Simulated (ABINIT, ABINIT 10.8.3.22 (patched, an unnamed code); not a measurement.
**Quasiparticle gap of AlP (P6_3mc) in ABINIT**

Aim: the G0W0 gap of AlP (P6_3mc) on LDA, step by step.

Main program and level: ABINIT 10.8.3.22 (patched build); LDA and many-body steps on it, plane waves.

**1. The structure**

It takes space group P6_3mc (No. 186, hexagonal). The conventional cell has a = 3.863 Å, b = 3.863 Å, c = 6.341 Å, α = 90.00°, β = 90.00°, γ = 120.00°. Al has 4 P at 2.37 to 2.38 Å nearest. P has 4 Al at 2.37 to 2.38 Å nearest. Farther neighbours are not listed.

The cell and positions are those that the Materials Project relaxed with its own functionals (PBE, PBE+U or r2SCAN), kept fixed. This is not the form that AlP usually takes at ambient conditions.

**2. Ground state**

This step: ABINIT 10.8.3.22 (patched build); DFT, LDA, plane waves, norm-conserving pseudopotentials.

The ground-state density comes first.

The input, run.abi:

```
acell 3*1.0 Angstrom
rprim 
  3.863482788917 0.000000000021 0.000000000000
  -1.931741394477 3.345874242275 0.000000000000
  0.000000000000 0.000000000000 6.341443150000
ntypat 2
znucl 13 15
natom 4
typat 1 1 2 2
xred 
  0.333333333333 0.666666666667 0.000069000000
  0.666666666667 0.333333333333 0.500069000000
  0.333333333333 0.666666666667 0.374931000000
  0.666666666667 0.333333333333 0.874931000000
pp_dirpath "pseudos"
pseudos "Al.upf, P.upf"
ecut 18
ngkpt 6 6 4
nshiftk 1
shiftk 0 0 0
kptopt 1
chksymbreak 0
nband 14
occopt 1
tolvrs 1e-10
nstep 60
prtwf 0
optforces 0
optstress 0
indata_prefix "in"
outdata_prefix "out"
tmpdata_prefix "tmp"
```

Command:

```console
$ abinit run.abi > log
```

Numbers of over 12 decimals in the logs are rounded to 6 here.

Log:

```text
.Version 10.8.3.22 of ABINIT. v10.8.2 released Aug 2026.

 Symmetries : space group P6_3 m c (#186); Bravais hP (primitive hexag.)
================================================================================
 Values of the parameters that define the memory need of the present run
     intxc =       0    ionmov =       0      iscf =       7    lmnmax =       6
     lnmax =       6     mgfft =      48  mpssoang =       3    mqgrid =    3001
     natom =       4  nloc_mem =       1    nspden =       1   nspinor =       1
    nsppol =       1      nsym =      12    n1xccc =    2501    ntypat =       2
    occopt =       1   xclevel =       1
-    mband =          14        mffmem =           1         mkmem =          21
       mpw =        2040          nfft =       43200          nkpt =          21
================================================================================
  Rough estimation (10% accuracy) of disk space for files :
================================================================================

--------------------------------------------------------------------------------
------------- Echo of variables that govern the present computation ------------
--------------------------------------------------------------------------------
 -outvars: echo values of preprocessed input variables --------
            acell      1.8897261259E+00  1.8897261259E+00  1.8897261259E+00 Bohr

      chksymbreak           0
             ecut      1.80000000E+01 Hartree
-          fftalg         112

              ixc       -1012
              kpt      0.00000000E+00  0.00000000E+00  0.00000000E+00
                       1.66666667E-01  0.00000000E+00  0.00000000E+00
                       3.33333333E-01  0.00000000E+00  0.00000000E+00
                       5.00000000E-01  0.00000000E+00  0.00000000E+00
                       1.66666667E-01  1.66666667E-01  0.00000000E+00
                       3.33333333E-01  1.66666667E-01  0.00000000E+00
                       3.33333333E-01  3.33333333E-01  0.00000000E+00
                       0.00000000E+00  0.00000000E+00  2.50000000E-01
                       1.66666667E-01  0.00000000E+00  2.50000000E-01
   [... 10 further rows ...]
                       3.33333333E-01  1.66666667E-01  5.00000000E-01
                       3.33333333E-01  3.33333333E-01  5.00000000E-01
         kptrlatt        6    0    0      0    6    0      0    0    4
          kptrlen      4.38055462E+01
P           mkmem          21
            natom           4
            nband          14
            ngfft          30      30      48
             nkpt          21
            nstep          60
             nsym          12
           ntypat           2
              occ      2.000000  2.000000  2.000000  2.000000  2.000000  2.000000
                       2.000000  2.000000  0.000000  0.000000  0.000000  0.000000
                       0.000000  0.000000
        optforces           0
        optstress           0
            prtwf           0
            rprim      3.8634827889E+00  2.1000000000E-11  0.0000000000E+00
[...]
spgroup         186

           tolvrs      1.00000000E-10

             xred      3.3333333333E-01  6.6666666667E-01  6.9000000000E-05
[...]
znucl       13.00000   15.00000

================================================================================

 chkinp: Checking input parameters for consistency.

================================================================================
== DATASET  1 ==================================================================
-   mpi_nproc: 1, omp_nthreads: -1 (-1 if OMP is not activated)

--- !DatasetInfo
iteration_state: {dtset: 1, }
dimensions: {natom: 4, nkpt: 21, mband: 14, nsppol: 1, nspinor: 1, nspden: 1, mpw: 2040, }
cutoff_energies: {ecut:  18.0, pawecutdg:  -1.0, }
electrons: {nelect:   1.60000000E+01, charge:   0.00000000E+00, occopt:   1.00000000E+00, tsmear:   1.00000000E-02, }

 Real(R)+Recip(G) space primitive vectors, cartesian coordinates (Bohr,Bohr^-1):
 R(1)=  7.3009244  0.0000000  0.0000000  G(1)=  0.1369690  0.0790791  0.0000000
 R(2)= -3.6504622  6.3227860  0.0000000  G(2)=  0.0000000  0.1581581  0.0000000
 R(3)=  0.0000000  0.0000000 11.9835908  G(3)=  0.0000000  0.0000000  0.0834474
 Unit cell volume ucvol=  5.5318870E+02 bohr^3
 Angles (23,13,12)=  9.00000000E+01  9.00000000E+01  1.20000000E+02 degrees

 getcut: wavevector=  0.0000  0.0000  0.0000  ngfft=  30  30  48
         ecut(hartree)=     18.000   => boxcut(ratio)=   2.09726

--- Pseudopotential description ------------------------------------------------
- Al Generated using ONCVPSP code by D. R. Hamann
- 13.00000   3.00000  180309                  znucl, zion, pspdat
12 -1012 2 -1 1854                            pspcod,pspxc,lmax,lloc,mmax
     nproj     2     2     2
  pspatm : epsatm=    0.57439143
         --- l  ekb(1:nproj) -->
[...]
pspatm: atomic psp has been read  and splines computed

- P Generated using ONCVPSP code by D. R. Hamann
- 15.00000   5.00000  180309                  znucl, zion, pspdat
12 -1012 2 -1 1298                            pspcod,pspxc,lmax,lloc,mmax
     nproj     2     2     2
  pspatm : epsatm=    7.03163270
         --- l  ekb(1:nproj) -->
[...]
pspatm: atomic psp has been read  and splines computed

   2.43392772E+02                                ecore*ucvol(ha*bohr**3)
--------------------------------------------------------------------------------

_setup2: Arith. and geom. avg. npw (full set) are    2017.549    2017.524

================================================================================

--- !BeginCycle
iteration_state: {dtset: 1, }
solver: {iscf: 7, nstep: 60, nline: 4, wfoptalg: 0, }
tolerances: {tolvrs: 1.00E-10, }

     iter   Etot(hartree)      deltaE(h)  residm     vres2
 ETOT  1  -18.689663703246    -1.869E+01 3.163E-02 6.203E+01
 ETOT  2  -18.721524742044    -3.186E-02 3.513E-03 3.530E+00
 ETOT  3  -18.723003949257    -1.479E-03 1.949E-03 7.741E-02
 ETOT  4  -18.723018159561    -1.421E-05 1.001E-03 2.440E-03
 ETOT  5  -18.723018478810    -3.192E-07 3.430E-04 1.858E-05
 ETOT  6  -18.723018482142    -3.331E-09 2.347E-04 7.434E-07
 ETOT  7  -18.723018482305    -1.635E-10 1.176E-04 2.797E-08
 ETOT  8  -18.723018482310    -5.276E-12 7.467E-05 2.877E-10
 ETOT  9  -18.723018482310     5.684E-14 5.698E-05 5.406E-12

 At SCF step    9       vres2   =  5.41E-12 < tolvrs=  1.00E-10 =>converged.

--- !ResultsGS
iteration_state: {dtset: 1, }
comment   : Summary of ground state results
lattice_vectors:
- [  7.3009244,   0.0000000,   0.0000000, ]
- [ -3.6504622,   6.3227860,   0.0000000, ]
- [  0.0000000,   0.0000000,  11.9835908, ]
lattice_lengths: [   7.30092,    7.30092,   11.98359, ]
lattice_angles: [ 90.000,  90.000, 120.000, ] # degrees, (23, 13, 12)
lattice_volume:   5.5318870E+02
convergence: {deltae:  5.684E-14, res2:  5.406E-12, residm:  5.698E-05, diffor:  0.000E+00, }
etotal    :  -1.87230185E+01
entropy   :   0.00000000E+00
fermie    :   1.51598032E-01
cartesian_stress_tensor: null
pressure_GPa: null
xred      :
- [  3.3333E-01,   6.6667E-01,   6.9000E-05, Al]
- [  6.6667E-01,   3.3333E-01,   5.0007E-01, Al]
- [  3.3333E-01,   6.6667E-01,   3.7493E-01,  P]
- [  6.6667E-01,   3.3333E-01,   8.7493E-01,  P]
cartesian_forces: null
force_length_stats: {min: null, max: null, mean: null, }

 Integrated electronic density in atomic spheres:
 ------------------------------------------------
 Atom  Sphere_radius  Integrated_density
[...]
4        2.00000          2.86935543
================================================================================

 ----iterations are completed or convergence reached----

 Mean square residual over all n,k,spin=   56.690E-08; max=  56.981E-06
 reduced coordinates (array xred) for    4 atoms
       0.333333333333      0.666666666667      0.000069000000
       0.666666666667      0.333333333333      0.500069000000
       0.333333333333      0.666666666667      0.374931000000
       0.666666666667      0.333333333333      0.874931000000
 rms dE/dt=  0.0000E+00; max dE/dt=  0.0000E+00; dE/dt below (all hartree)
    1       0.000000000000      0.000000000000      0.000000000000
    2       0.000000000000      0.000000000000      0.000000000000
    3       0.000000000000      0.000000000000      0.000000000000
    4       0.000000000000      0.000000000000      0.000000000000

 cartesian coordinates (angstrom) at end:
    1     -1.233e-11     2.230583     0.00043756
    2      1.931741     1.115291     3.171159
    3     -1.233e-11     2.230583     2.377604
    4      1.931741     1.115291     5.548325
 length scales=  1.889726125908  1.889726125908  1.889726125908 bohr
              =  1.000000000000  1.000000000000  1.000000000000 angstroms
 prteigrs : about to open file out_EIG
 Fermi (or HOMO) energy (hartree) =   0.15160   Average Vxc (hartree)=  -0.33886
 Eigenvalues (hartree) for nkpt=  21  k points:
 kpt#   1, nband= 14, wtk=  0.00694, kpt=  0.0000  0.0000  0.0000 (reduced coord)
  -0.27416   -0.21250   -0.05647    0.11733    0.11733    0.14737    0.15160    0.15160
   0.23453    0.26361    0.30418    0.30418    0.32185    0.36178
 prteigrs : prtvol=0 or 1, do not print more k-points.

--- !EnergyTerms
iteration_state     : {dtset: 1, }
comment             : Components of total free energy in Hartree
kinetic             :  6.78105737473585E+00
hartree             :  1.86523138594585E+00
xc                  : -6.33473146079990E+00
Ewald energy        : -1.73758656400517E+01
psp_core            :  4.39981459546920E-01
local_psp           : -7.09670090191258E+00
non_local_psp       :  2.99800930022521E+00
total_energy        : -1.87230184823103E+01
total_energy_eV     : -5.09479287612786E+02
band_energy         : -2.48497237168462E-01

== END DATASET(S) ==============================================================
================================================================================

 -outvars: echo values of variables after computation  --------
           etotal     -1.8723018482E+01
            nband          14
             nkpt          21
          spgroup         186
 [... the other variables as echoed above ...]

 Calculation completed.
```

Elapsed: 18 s, on 1 MPI rank of Arm Neoverse V1, shared host; peak memory 0.07 GiB.

This step gave:

```
total energy               : -509.4793 eV
gap                        : 1.808 eV
k of the valence top       : 0, 0, 0
k of the conduction bottom : 0.5, 0, 0
least direct gap           : 2.257 eV
```

The gap is indirect, with the least direct gap 0.45 eV higher.

(Part 1 of 3 ends here.)

[Paths, hosts, dates, memory and timing lines, banners, echoed tables and standing remarks are left out of the program output.]

[Logs are printed without paths, hosts, clocks, repeated set-up lines and the standing remarks that a program may print on its own settings, such as how far it seeks lower states.]

[Runs of the session that timed out or met a known fault of the program may be left out.]

[Hosts, paths, dates, database ids (printed as entryN), source tags and the programs' standing remarks are cut or masked in the printed files.]

[G0W0 gaps are taken among the corrected bands and points alone; a level outside them can change the order at an edge.]

[Where the unnamed code stands beside ABINIT at settings called matched, ABINIT's density can come from a denser mesh and the files from another edition; pairs whose starting gaps differed by over 0.03 eV were left out, so agreement reads better than it is.]
